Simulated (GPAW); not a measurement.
# Quasiparticle gap of K2S (Fm-3m) in GPAW

Aim: the G0W0 gap of K2S (Fm-3m) on PBE, step by step.

Main program and level: GPAW 26.7.0; PBE and many-body steps on it, plane waves.

Report form: the programs' logs are mostly left out.

## Step 1: The structure

It takes space group Fm-3m (No. 225, cubic). The conventional cell has a = 7.391 Å, b = 7.391 Å, c = 7.391 Å, α = 90.00°, β = 90.00°, γ = 90.00°. Nearest to K lie 4 S at 3.20 Å. Nearest to S lie 8 K at 3.20 Å. Farther neighbours and most contacts between anions are not listed.

The cell and positions come from the Crystallography Open Database and are kept as given unless a step says otherwise.

## Step 2: Ground state

This step: GPAW 26.7.0; DFT, PBE, plane waves, PAW.

The ground-state density comes first.

Contents of run.py:

```python
import json
import numpy as np
from gpaw.mpi import world
from ase import Atoms
from gpaw import GPAW, PW, FermiDirac

atoms = Atoms(['K', 'K', 'S'],
    cell=[[0.0000000000, 3.6955000000, 3.6955000000],
      [3.6955000000, 0.0000000000, 3.6955000000],
      [3.6955000000, 3.6955000000, 0.0000000000]],
    scaled_positions=[[0.2500000000, 0.2500000000, 0.2500000000],
      [0.7500000000, 0.7500000000, 0.7500000000],
      [0.0000000000, 0.0000000000, 0.0000000000]],
    pbc=(True, True, True))
calc = GPAW(mode=PW(450),
    xc='PBE',
    kpts={'size': (6, 6, 6), 'gamma': True},
    occupations=FermiDirac(0.001),
    nbands=-7,
    convergence={'density': 1e-6, 'bands': -3},
    maxiter=100,
    txt='gs.txt')
atoms.calc = calc
res = {'energy': atoms.get_potential_energy()}
kpts = calc.get_ibz_k_points()
res['kpts'] = kpts
res['eigenvalues'] = [calc.get_eigenvalues(kpt=k) for k in range(len(kpts))]
res['n_electrons'] = calc.get_number_of_electrons()
calc.write('gs.gpw')

if world.rank == 0:
    with open('result.json', 'w') as f:
        json.dump(res, f, default=lambda x: x.tolist())
```

The run is started by

```console
$ mpirun -n 4 gpaw python run.py
```

The job ended after 9.1 s (4 MPI ranks of Arm Neoverse V2, shared host; peak memory 0.7 GiB).

Numbers from this step:

```
total energy               : -9.730 eV
gap                        : 2.399 eV
k of the valence top       : 0.5, 0.5, 0
k of the conduction bottom : 0, 0, 0
least direct gap           : 2.596 eV
```

The gap is indirect, with the least direct gap 0.20 eV higher.

## Step 3: Bands along the symmetry lines

Levels along a band path, at the cheap level, show where the edges lie and whether the meshes to come will hold them.

Contents of run.py:

```python
import json
import numpy as np
from gpaw.mpi import world
from gpaw import GPAW

path = [[0.000000, 0.000000, 0.000000],
    [0.062500, 0.000000, 0.062500],
    [0.125000, 0.000000, 0.125000],
    [0.187500, 0.000000, 0.187500],
    [0.250000, 0.000000, 0.250000],
    [0.312500, 0.000000, 0.312500],
    [0.375000, 0.000000, 0.375000],
    [0.437500, 0.000000, 0.437500],
    [0.500000, 0.000000, 0.500000],
    [0.515625, 0.031250, 0.515625],
    [0.531250, 0.062500, 0.531250],
    [0.546875, 0.093750, 0.546875],
    [0.562500, 0.125000, 0.562500],
    [0.578125, 0.156250, 0.578125],
    [0.593750, 0.187500, 0.593750],
    [0.609375, 0.218750, 0.609375],
    [0.625000, 0.250000, 0.625000],
    [0.375000, 0.375000, 0.750000],
    [0.328125, 0.328125, 0.656250],
    [0.281250, 0.281250, 0.562500],
    [0.234375, 0.234375, 0.468750],
    [0.187500, 0.187500, 0.375000],
    [0.140625, 0.140625, 0.281250],
    [0.093750, 0.093750, 0.187500],
    [0.046875, 0.046875, 0.093750],
    [0.000000, 0.000000, 0.000000],
    [0.062500, 0.062500, 0.062500],
    [0.125000, 0.125000, 0.125000],
    [0.187500, 0.187500, 0.187500],
    [0.250000, 0.250000, 0.250000],
    [0.312500, 0.312500, 0.312500],
    [0.375000, 0.375000, 0.375000],
    [0.437500, 0.437500, 0.437500],
    [0.500000, 0.500000, 0.500000],
    [0.500000, 0.468750, 0.531250],
    [0.500000, 0.437500, 0.562500],
    [0.500000, 0.406250, 0.593750],
    [0.500000, 0.375000, 0.625000],
    [0.500000, 0.343750, 0.656250],
    [0.500000, 0.312500, 0.687500],
    [0.500000, 0.281250, 0.718750],
    [0.500000, 0.250000, 0.750000],
    [0.500000, 0.218750, 0.718750],
    [0.500000, 0.187500, 0.687500],
    [0.500000, 0.156250, 0.656250],
    [0.500000, 0.125000, 0.625000],
    [0.500000, 0.093750, 0.593750],
    [0.500000, 0.062500, 0.562500],
    [0.500000, 0.031250, 0.531250],
    [0.500000, 0.000000, 0.500000]]
calc = GPAW('gs.gpw').fixed_density(kpts=path,
    symmetry='off',
    nbands=22,
    convergence={'bands': 18},
    txt='bands.txt')
res = {}
kpts = calc.get_ibz_k_points()
res['kpts'] = kpts
res['eigenvalues'] = [calc.get_eigenvalues(kpt=k) for k in range(len(kpts))]
res['n_electrons'] = calc.get_number_of_electrons()

if world.rank == 0:
    with open('result.json', 'w') as f:
        json.dump(res, f, default=lambda x: x.tolist())
```

The run is started by

```console
$ mpirun -n 4 gpaw python run.py
```

Run time: 25 s. Hardware: 4 MPI ranks; peak memory 0.77 GiB.

Numbers from this step:

- gap: 2.399 eV
- k of the valence top: 0.5, 0, 0.5
- k of the conduction bottom: 0, 0, 0
- least direct gap: 2.596 eV

The gap is 2.399 eV, as in the run before at this level.

Electronic bands along the path, in eV, zero at the top of the highest filled band:

```tsv
point	band 9	band 10	band 11	band 12	band 13	band 14	band 15	band 16
Γ	-9.62	-0.20	-0.20	-0.20	2.40	5.46	5.46	7.47
halfway	-9.48	-0.59	-0.10	-0.10	3.69	5.01	5.92	6.52
X	-9.37	-0.75	0.00	0.00	3.51	5.30	6.61	6.62
halfway	-9.37	-0.69	-0.06	0.00	3.57	5.36	6.50	6.64
U	-9.37	-0.55	-0.21	-0.02	3.74	5.47	6.32	6.71
jump to K	-9.37	-0.55	-0.21	-0.02	3.74	5.47	6.32	6.71
halfway	-9.47	-0.51	-0.16	-0.11	3.80	5.40	5.56	6.76
Γ	-9.62	-0.20	-0.20	-0.20	2.40	5.46	5.46	7.47
halfway	-9.51	-0.49	-0.13	-0.13	3.45	5.57	5.57	6.48
L	-9.42	-0.62	-0.07	-0.07	4.73	5.04	5.82	5.82
halfway	-9.39	-0.50	-0.23	-0.04	4.10	5.48	5.98	6.14
W	-9.37	-0.38	-0.38	-0.02	3.72	5.78	5.78	6.73
halfway	-9.37	-0.64	-0.11	-0.01	3.61	5.43	6.28	6.81
X	-9.37	-0.75	0.00	0.00	3.51	5.30	6.61	6.62
```

## Step 4: Empty states on the mesh, 4×4×4 mesh, 349 bands

The sums over transitions need many empty states on a uniform mesh; this step solves for them.

Contents of run.py:

```python
import json
import numpy as np
from gpaw.mpi import world
from gpaw import GPAW

calc = GPAW('gs.gpw').fixed_density(kpts={'size': (4, 4, 4), 'gamma': True},
    parallel={'domain': 1, 'band': 1},
    txt='nscf.txt')
calc.diagonalize_full_hamiltonian(nbands=349)
calc.write('full.gpw', mode='all')
res = {}
kpts = calc.get_ibz_k_points()
res['kpts'] = kpts
res['eigenvalues'] = [calc.get_eigenvalues(kpt=k) for k in range(len(kpts))]
res['n_electrons'] = calc.get_number_of_electrons()

if world.rank == 0:
    with open('result.json', 'w') as f:
        json.dump(res, f, default=lambda x: x.tolist())
```

The run is started by

```console
$ mpirun -n 4 gpaw python run.py
```

Wall time 24 s (4 MPI ranks); peak memory 2.2 GiB.

This step gave:

```
gap                                                           : 2.399 eV
k of the valence top                                          : 0.5, 0.5, 0
k of the conduction bottom                                    : 0, 0, 0
least direct gap                                              : 2.596 eV
k points computed                                             : 8
lowest point of the top converged band, above the valence top : 122.9877 eV
```

On this mesh the gap is 2.399 eV.

## Step 5: Screening and self-energy, 4×4×4 mesh, 157 bands, screening to 78 eV

G0W0 replaces the xc potential by the self-energy, built once from these orbitals. Only a window of levels is corrected, while the sums run over the empty bands that the input names.

This step: G0W0 on PBE, plane waves, PAW.

Contents of run.py:

```python
import json
import numpy as np
from gpaw.mpi import world
from gpaw.response.g0w0 import G0W0

gw = G0W0('full.gpw',
    filename='gw',
    kpts=[0, 5],
    bands=(10, 14),
    ecut=78,
    nbands=157,
    integrate_gamma='WS',
    ppa=True)
gw.calculate()
res = {mode: {k: v for k, v in r.items() if k != 'sigma_eskwn'}
       for mode, r in gw.all_results.items()}

if world.rank == 0:
    with open('result.json', 'w') as f:
        json.dump(res, f, default=lambda x: x.tolist())
```

The run is started by

```console
$ mpirun -n 4 gpaw python run.py
```

The job ended after 52 s (4 MPI ranks; peak memory 1.4 GiB).

Numbers from this step:

| Item | Value |
| --- | --- |
| G0W0 gap on the points computed | 3.883 eV |
| least direct G0W0 gap on the computed points | 4.075 eV |
| Z at the valence top | 0.7934 |
| Z at the conduction bottom | 0.8534 |
| starting gap on the mesh | 2.399 eV |
| k of the valence top | 0.5, 0.5, 0 |
| k of the conduction bottom | 0, 0, 0 |

The gap on the mesh goes from 2.40 eV to 3.88 eV, a correction of +1.48 eV.

Limits: finite bands, cutoff and mesh. v1 is the top filled band, c1 the lowest empty one. Levels before and after the correction, in eV, zero at the valence-band top of each column:

```tsv
	conduction bottom	valence top
Kohn-Sham	2.40	0.00
G0W0	3.88	0.00
```

```tsv
	level	energy (eV)
Kohn-Sham	Γ v2-v1	-0.197
Kohn-Sham	Γ c1	2.399
Kohn-Sham	Γ c2	5.465
Kohn-Sham	(0.5 0.5 0) v2-v1	0.000
Kohn-Sham	(0.5 0.5 0) c1	3.514
Kohn-Sham	(0.5 0.5 0) c2	5.304
G0W0	Γ v2-v1	-0.192
G0W0	Γ c1	3.883
G0W0	Γ c2	8.062
G0W0	(0.5 0.5 0) v2-v1	0.000
G0W0	(0.5 0.5 0) c1	5.143
G0W0	(0.5 0.5 0) c2	7.583
```

## Step 6: Where the time went

Times are wall times on 4 MPI ranks of Arm Neoverse V2, shared host, good to a factor of about two.

```tsv
step	time	share	memory (GiB)
ground state	9.1 s	8 %	0.7
bands along the symmetry lines	25 s	23 %	0.77
empty states on the mesh	24 s	21 %	2.2
screening and self-energy	52 s	48 %	1.4
```

## Step 7: Results

```
PBE gap              : 2.40 eV, indirect
G0W0 gap on the mesh : 3.88 eV
GW settings          : 4×4×4 mesh, 157 bands, screening to 78 eV, Godby-Needs plasmon pole
known limits         : not at the basis limit
```

G0W0 moves the gap on the mesh from 2.40 eV to 3.88 eV (+1.48 eV), with Z of 0.79 and 0.85 at the edges. Only 2 of the mesh's irreducible points were corrected, so a valley elsewhere could overtake. The dearest step here is «screening and self-energy». Bands and cutoff are finite, so the gap is not at the basis limit. The miss can reach some tenths of an eV and take either sign; the mesh is an error of its own. These stock PAW sets were not made for GW. In the G0W0 run levels were corrected at 2 k points alone, so a gap called «on the mesh» is the least over those, and an edge elsewhere would be missed.

[Paths, hosts, dates, memory and timing lines, banners, echoed tables and standing remarks are left out of the program output.]

[Logs are printed without paths, hosts, clocks, repeated set-up lines and the standing remarks that a program may print on its own settings, such as how far it seeks lower states.]

[Runs of the session that timed out or met a known fault of the program may be left out.]

[Hosts, paths, dates, database ids (printed as entryN), source tags and the programs' standing remarks are cut or masked in the printed files.]
